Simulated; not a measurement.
# Preparing AlClO (Pmmn) as a host crystal, part 2 of 3

Aim: the runs on the perfect crystal AlClO (Pmmn) that a defect calculation needs first.

Plane-wave PAW DFT, PBEsol; single point of the host's primitive cell on a dense mesh (the session's first sound run).

So far: The starting structure; Primitive cell on a dense mesh; Self-consistent run.

**4. Defect free supercell relaxed from its symmetric sites**

This cell, the one that will hold the defects, is built from the relaxed host. Its coarser k-points can move the atoms a little, so it is relaxed from the symmetric sites, as the reference for the test of stability.

This step: plane-wave PAW DFT, PBEsol; relaxation of the defect-free supercell from its symmetric sites.

Contents of pristine.symmetric/input.yaml:

```yaml
crystal:
  lattice:
    - [6.2777024463, 7.2757341181, 0.0]
    - [-6.2777024463, 7.2757341181, 0.0]
    - [0.0, 0.0, 16.574953989]
  atoms:
    - { symbol: Al, position: [0.125, 0.375, 0.4503539828] }
    - { symbol: Al, position: [0.375, 0.125, 0.4503539828] }
    - { symbol: Al, position: [0.125, 0.125, 0.0496460172] }
    - { symbol: Al, position: [0.375, 0.375, 0.0496460172] }
    - { symbol: Cl, position: [0.0, 0.0, 0.3491807591] }
    - { symbol: Cl, position: [0.25, 0.25, 0.3491807591] }
    - { symbol: Cl, position: [0.0, 0.25, 0.1508192409] }
    - { symbol: Cl, position: [0.25, 0.0, 0.1508192409] }
    - { symbol: O, position: [0.0, 0.25, 0.4766156332] }
    - { symbol: O, position: [0.25, 0.0, 0.4766156332] }
    - { symbol: O, position: [0.0, 0.0, 0.0233843668] }
    - { symbol: O, position: [0.25, 0.25, 0.0233843668] }
    - { symbol: Al, position: [0.125, 0.375, 0.9503539828] }
    - { symbol: Al, position: [0.375, 0.125, 0.9503539828] }
    - { symbol: Al, position: [0.125, 0.125, 0.5496460172] }
    - { symbol: Al, position: [0.375, 0.375, 0.5496460172] }
    - { symbol: Cl, position: [0.0, 0.0, 0.8491807591] }
    - { symbol: Cl, position: [0.25, 0.25, 0.8491807591] }
    - { symbol: Cl, position: [0.0, 0.25, 0.6508192409] }
    - { symbol: Cl, position: [0.25, 0.0, 0.6508192409] }
    - { symbol: O, position: [0.0, 0.25, 0.9766156332] }
    - { symbol: O, position: [0.25, 0.0, 0.9766156332] }
    - { symbol: O, position: [0.0, 0.0, 0.5233843668] }
    - { symbol: O, position: [0.25, 0.25, 0.5233843668] }
    - { symbol: Al, position: [0.125, 0.875, 0.4503539828] }
    - { symbol: Al, position: [0.375, 0.625, 0.4503539828] }
    - { symbol: Al, position: [0.125, 0.625, 0.0496460172] }
    - { symbol: Al, position: [0.375, 0.875, 0.0496460172] }
    - { symbol: Cl, position: [0.0, 0.5, 0.3491807591] }
    - { symbol: Cl, position: [0.25, 0.75, 0.3491807591] }
[... 60 atom lines left out ...]
    - { symbol: Cl, position: [0.5, 0.75, 0.6508192409] }
    - { symbol: Cl, position: [0.75, 0.5, 0.6508192409] }
    - { symbol: O, position: [0.5, 0.75, 0.9766156332] }
    - { symbol: O, position: [0.75, 0.5, 0.9766156332] }
    - { symbol: O, position: [0.5, 0.5, 0.5233843668] }
    - { symbol: O, position: [0.75, 0.75, 0.5233843668] }
basis:
  ecutwfc: 420
  xc_grid: 2
hamiltonian:
  xc: pbesol
kpoints:
  mp_grid: { grid: [1, 1, 1] }
scf:
  occupations: { method: fermi_dirac, width: 0.01 }
  max_iter: 80
output:
  forces: true
relax:
  f_tol: 0.01
  max_steps: 60
  escape_saddle: false
checkpoint:
  write: "../pristine.symmetric.run"
  compress: false
  write_wavefunctions: false
  write_every: 100000
```

Started as:

```console
dft run input.yaml --threads 4 --pin off --max-ram 7536MiB --backend cpu --events-out ev --progress --plain --runs-dir out
```

Numbers of over 12 decimals in the logs are rounded to 6 here.

What it wrote:

```text
[... repeated set-up lines and file paths are left out, and long positions are rounded to six places ...]
[...]
Crystal: 96 atoms, lattice volume = 1514.119 Å³
Basis set: ecut = 420 eV, 29527 PW (Γ), exchange–correlation on 144×144×240 points (8 copies of the dense FFT grid, shifted against one another)
Bands: 352, of which v1, the nominal top of the filled ones, is band 256 counted from 1 (255 counted from 0)
Symmetry: 128 space group operations
[...]
k-points: 1
[...]
SCF iter   1: F=—  HF=-68827.189163 eV  |F-HF|=—  |Δ(HF+E_count)|=         —  Δρ=9.26e-3  dr2=1.10e0  ethr=1.77e-3  ⟨swp⟩=8.0  Hψ=1817  notcnv=0  defer=10
[...]
SCF iter   6: F=-68826.867000 eV  HF=-68826.866998 eV  |F-HF|=1.94e-6  |Δ(HF+E_count)|=   3.26e-5  Δρ=8.35e-6  dr2=1.19e-6  ethr=4.88e-10  ⟨swp⟩=5.0  Hψ=1149  notcnv=0
SCF 1 converged in 6 iterations: F = -68826.867000 eV  dr2 = 1.19e-6
[...]
relax step   1: F+E_penalty+E_count = -68826.86700024 eV  Δ(F+E_penalty+E_count) = +0.000e0 eV  max|allowed force component| = 2.215e-2 eV/Å  Δτ_max = 0.0000 Å  (6 SCF iters, dr2 threshold 2.50e-6 eV, accepted)
[... the SCF cycles and remarks between the steps are left out from here to the last step ...]
relax step   2: F+E_penalty+E_count = -68826.86776006 eV  Δ(F+E_penalty+E_count) = -7.598e-4 eV  max|allowed force component| = 1.364e-2 eV/Å  Δτ_max = 0.0013 Å  (5 SCF iters, accepted)
SCF iter   1: F=—  HF=-68826.867055 eV  |F-HF|=—  |Δ(HF+E_count)|=         —  Δρ=8.73e-5  dr2=1.04e-4  ethr=1.99e-7  ⟨swp⟩=2.0  Hψ=677  notcnv=0  defer=88
[...]
SCF iter   5: F=-68826.868072 eV  HF=-68826.868072 eV  |F-HF|=6.69e-10  |Δ(HF+E_count)|=   2.31e-8  Δρ=6.98e-7  dr2=1.08e-8  ethr=1.95e-11  ⟨swp⟩=4.0  Hψ=1039  notcnv=0
SCF 3 converged in 5 iterations: F = -68826.868072 eV  dr2 = 1.08e-8
relax step   3: F+E_penalty+E_count = -68826.86807236 eV  Δ(F+E_penalty+E_count) = -3.123e-4 eV  max|allowed force component| = 3.333e-3 eV/Å  Δτ_max = 0.0008 Å  (5 SCF iters, accepted)
SCF converged after 5 iterations
Free energy (F): -68826.868072 eV
[...]
Internal energy: -68826.868072 eV  (E = F + TS)
E sigma→0 (E₀):  -68826.868072 eV
Fermi energy:    5.908319 eV
[...]
--- Forces (eV/Å), atoms counted from 1 ---
  atom   1  Al    -0.00000000    -0.00000000    -0.00333275
  atom   2  Al    -0.00000000    -0.00000000    -0.00333275
  atom   3  Al    -0.00000000    -0.00000000     0.00333275
  atom   4  Al     0.00000000    -0.00000000     0.00333275
  atom   5  Cl    -0.00000000     0.00000000     0.00255421
  atom   6  Cl    -0.00000000     0.00000000     0.00255421
  atom   7  Cl    -0.00000000     0.00000000    -0.00255421
  atom   8  Cl    -0.00000000    -0.00000000    -0.00255421
  atom   9  O     -0.00000000     0.00000000    -0.00326036
  atom  10  O      0.00000000     0.00000000    -0.00326036
  atom  11  O     -0.00000000     0.00000000     0.00326036
  atom  12  O     -0.00000000    -0.00000000     0.00326036
  atom  13  Al     0.00000000    -0.00000000    -0.00333275
  atom  14  Al     0.00000000     0.00000000    -0.00333275
  atom  15  Al    -0.00000000    -0.00000000     0.00333275
  atom  16  Al    -0.00000000    -0.00000000     0.00333275
  atom  17  Cl    -0.00000000     0.00000000     0.00255421
  atom  18  Cl    -0.00000000     0.00000000     0.00255421
  atom  19  Cl    -0.00000000     0.00000000    -0.00255421
  atom  20  Cl    -0.00000000     0.00000000    -0.00255421
  atom  21  O     -0.00000000     0.00000000    -0.00326036
  atom  22  O     -0.00000000     0.00000000    -0.00326036
  atom  23  O     -0.00000000     0.00000000     0.00326036
  atom  24  O     -0.00000000    -0.00000000     0.00326036
  atom  25  Al     0.00000000    -0.00000000    -0.00333275
  atom  26  Al    -0.00000000     0.00000000    -0.00333275
  atom  27  Al    -0.00000000     0.00000000     0.00333275
  atom  28  Al    -0.00000000    -0.00000000     0.00333275
  atom  29  Cl    -0.00000000     0.00000000     0.00255421
  atom  30  Cl    -0.00000000     0.00000000     0.00255421
  atom  31  Cl    -0.00000000    -0.00000000    -0.00255421
  atom  32  Cl     0.00000000     0.00000000    -0.00255421
  atom  33  O      0.00000000     0.00000000    -0.00326036
  atom  34  O     -0.00000000    -0.00000000    -0.00326036
  atom  35  O      0.00000000     0.00000000     0.00326036
  atom  36  O     -0.00000000    -0.00000000     0.00326036
  atom  37  Al     0.00000000     0.00000000    -0.00333275
  atom  38  Al    -0.00000000    -0.00000000    -0.00333275
  atom  39  Al     0.00000000     0.00000000     0.00333275
  atom  40  Al     0.00000000    -0.00000000     0.00333275
[...]
atom  85  Al     0.00000000    -0.00000000    -0.00333275
  atom  86  Al     0.00000000     0.00000000    -0.00333275
  atom  87  Al    -0.00000000    -0.00000000     0.00333275
  atom  88  Al     0.00000000    -0.00000000     0.00333275
  atom  89  Cl     0.00000000    -0.00000000     0.00255421
  atom  90  Cl     0.00000000    -0.00000000     0.00255421
  atom  91  Cl    -0.00000000    -0.00000000    -0.00255421
  atom  92  Cl     0.00000000    -0.00000000    -0.00255421
  atom  93  O      0.00000000     0.00000000    -0.00326036
  atom  94  O      0.00000000     0.00000000    -0.00326036
  atom  95  O      0.00000000     0.00000000     0.00326036
  atom  96  O      0.00000000    -0.00000000     0.00326036
  max |Σ_I F_I| component: 6.51e-18 eV/Å
--- Relaxed structure (3 steps of the walk, 3 accepted, 0 SCFs on fresh bases) ---
  F+E_penalty+E_count = -68826.86807236 eV   max|allowed force component| = 3.333e-3 eV/Å
  atoms:
    - { symbol: Al, position: [0.125, 0.375, 0.450296] }
    - { symbol: Al, position: [0.375, 0.125, 0.450296] }
    - { symbol: Al, position: [0.125, 0.125, 0.049704] }
    - { symbol: Al, position: [0.375000, 0.375000, 0.049704] }
    - { symbol: Cl, position: [0, 0, 0.349065] }
    - { symbol: Cl, position: [0.25, 0.25, 0.349065] }
    - { symbol: Cl, position: [0.0, 0.25, 0.150935] }
    - { symbol: Cl, position: [0.25, 0.0, 0.150935] }
    - { symbol: O, position: [0.0, 0.25, 0.476530] }
    - { symbol: O, position: [0.25, 0.0, 0.476530] }
    - { symbol: O, position: [0, 0, 0.023470] }
    - { symbol: O, position: [0.25, 0.25, 0.023470] }
    - { symbol: Al, position: [0.125, 0.375, 0.950296] }
    - { symbol: Al, position: [0.375, 0.125, 0.950296] }
    - { symbol: Al, position: [0.125, 0.125, 0.549704] }
    - { symbol: Al, position: [0.375000, 0.375000, 0.549704] }
    - { symbol: Cl, position: [0, 0, 0.849065] }
    - { symbol: Cl, position: [0.25, 0.25, 0.849065] }
    - { symbol: Cl, position: [0.0, 0.25, 0.650935] }
    - { symbol: Cl, position: [0.25, 0.0, 0.650935] }
    - { symbol: O, position: [0.0, 0.25, 0.976530] }
    - { symbol: O, position: [0.25, 0.0, 0.976530] }
    - { symbol: O, position: [0, 0, 0.523470] }
    - { symbol: O, position: [0.25, 0.25, 0.523470] }
    - { symbol: Al, position: [0.125000, 0.875, 0.450296] }
    - { symbol: Al, position: [0.375, 0.625, 0.450296] }
    - { symbol: Al, position: [0.125000, 0.625, 0.049704] }
    - { symbol: Al, position: [0.375000, 0.875, 0.049704] }
    - { symbol: Cl, position: [0.0, 0.5, 0.349065] }
    - { symbol: Cl, position: [0.25, 0.75, 0.349065] }
    - { symbol: Cl, position: [-5.551115123125783e-17, 0.75, 0.150935] }
    - { symbol: Cl, position: [0.250000, 0.500000, 0.150935] }
    - { symbol: O, position: [-5.551115123125783e-17, 0.75, 0.476530] }
    - { symbol: O, position: [0.250000, 0.500000, 0.476530] }
    - { symbol: O, position: [0.0, 0.5, 0.023470] }
    - { symbol: O, position: [0.25, 0.75, 0.023470] }
    - { symbol: Al, position: [0.125000, 0.875, 0.950296] }
    - { symbol: Al, position: [0.375, 0.625, 0.950296] }
    - { symbol: Al, position: [0.125000, 0.625, 0.549704] }
    - { symbol: Al, position: [0.375000, 0.875, 0.549704] }
    - { symbol: Cl, position: [0.0, 0.5, 0.849065] }
    - { symbol: Cl, position: [0.25, 0.75, 0.849065] }
    - { symbol: Cl, position: [-5.551115123125783e-17, 0.75, 0.650935] }
    - { symbol: Cl, position: [0.250000, 0.500000, 0.650935] }
    - { symbol: O, position: [-5.551115123125783e-17, 0.75, 0.976530] }
    - { symbol: O, position: [0.250000, 0.500000, 0.976530] }
    - { symbol: O, position: [0.0, 0.5, 0.523470] }
    - { symbol: O, position: [0.25, 0.75, 0.523470] }
    - { symbol: Al, position: [0.625, 0.375, 0.450296] }
    - { symbol: Al, position: [0.875, 0.125000, 0.450296] }
    - { symbol: Al, position: [0.625, 0.125000, 0.049704] }
    - { symbol: Al, position: [0.875, 0.375000, 0.049704] }
    - { symbol: Cl, position: [0.5, 0.0, 0.349065] }
    - { symbol: Cl, position: [0.75, 0.25, 0.349065] }
    - { symbol: Cl, position: [0.500000, 0.250000, 0.150935] }
    - { symbol: Cl, position: [0.75, -5.551115123125783e-17, 0.150935] }
    - { symbol: O, position: [0.500000, 0.250000, 0.476530] }
    - { symbol: O, position: [0.75, -5.551115123125783e-17, 0.476530] }
    - { symbol: O, position: [0.5, 0.0, 0.023470] }
    - { symbol: O, position: [0.75, 0.25, 0.023470] }
    - { symbol: Al, position: [0.625, 0.375, 0.950296] }
    - { symbol: Al, position: [0.875, 0.125000, 0.950296] }
    - { symbol: Al, position: [0.625, 0.125000, 0.549704] }
    - { symbol: Al, position: [0.875, 0.375000, 0.549704] }
    - { symbol: Cl, position: [0.5, 0.0, 0.849065] }
    - { symbol: Cl, position: [0.75, 0.25, 0.849065] }
    - { symbol: Cl, position: [0.500000, 0.250000, 0.650935] }
    - { symbol: Cl, position: [0.75, -5.551115123125783e-17, 0.650935] }
    - { symbol: O, position: [0.500000, 0.250000, 0.976530] }
    - { symbol: O, position: [0.75, -5.551115123125783e-17, 0.976530] }
    - { symbol: O, position: [0.5, 0.0, 0.523470] }
    - { symbol: O, position: [0.75, 0.25, 0.523470] }
    - { symbol: Al, position: [0.625000, 0.875000, 0.450296] }
    - { symbol: Al, position: [0.875000, 0.625000, 0.450296] }
    - { symbol: Al, position: [0.625, 0.625, 0.049704] }
    - { symbol: Al, position: [0.875, 0.875, 0.049704] }
    - { symbol: Cl, position: [0.5, 0.5, 0.349065] }
    - { symbol: Cl, position: [0.750000, 0.750000, 0.349065] }
    - { symbol: Cl, position: [0.5, 0.75, 0.150935] }
    - { symbol: Cl, position: [0.75, 0.5, 0.150935] }
    - { symbol: O, position: [0.5, 0.75, 0.476530] }
    - { symbol: O, position: [0.75, 0.5, 0.476530] }
    - { symbol: O, position: [0.5, 0.5, 0.023470] }
    - { symbol: O, position: [0.750000, 0.750000, 0.023470] }
    - { symbol: Al, position: [0.625000, 0.875000, 0.950296] }
    - { symbol: Al, position: [0.875000, 0.625000, 0.950296] }
    - { symbol: Al, position: [0.625, 0.625, 0.549704] }
    - { symbol: Al, position: [0.875, 0.875, 0.549704] }
    - { symbol: Cl, position: [0.5, 0.5, 0.849065] }
    - { symbol: Cl, position: [0.750000, 0.750000, 0.849065] }
    - { symbol: Cl, position: [0.5, 0.75, 0.650935] }
    - { symbol: Cl, position: [0.75, 0.5, 0.650935] }
    - { symbol: O, position: [0.5, 0.75, 0.976530] }
    - { symbol: O, position: [0.75, 0.5, 0.976530] }
    - { symbol: O, position: [0.5, 0.5, 0.523470] }
    - { symbol: O, position: [0.750000, 0.750000, 0.523470] }
```

Elapsed: 14 s, on 4 threads of Intel Xeon Platinum 8488C (Sapphire Rapids), shared host; peak memory 1.9 GiB.

Hardly anything moved in the relaxation; the energy changed by under 0.2 meV an atom.

(Part 2 of 3 ends here.)

[Logs are printed without paths, hosts, clocks, repeated set-up lines and the standing remarks that a program may print on its own settings, such as how far it seeks lower states.]

[Hosts, paths, dates, database ids (printed as entryN), source tags and the programs' standing remarks are cut or masked in the printed files.]

[Runs of the host that timed out are not shown.]

[For some hosts the program warned that the k-mesh of the response run may be too coarse for force constants and the static dielectric constant; such warnings are not always shown.]
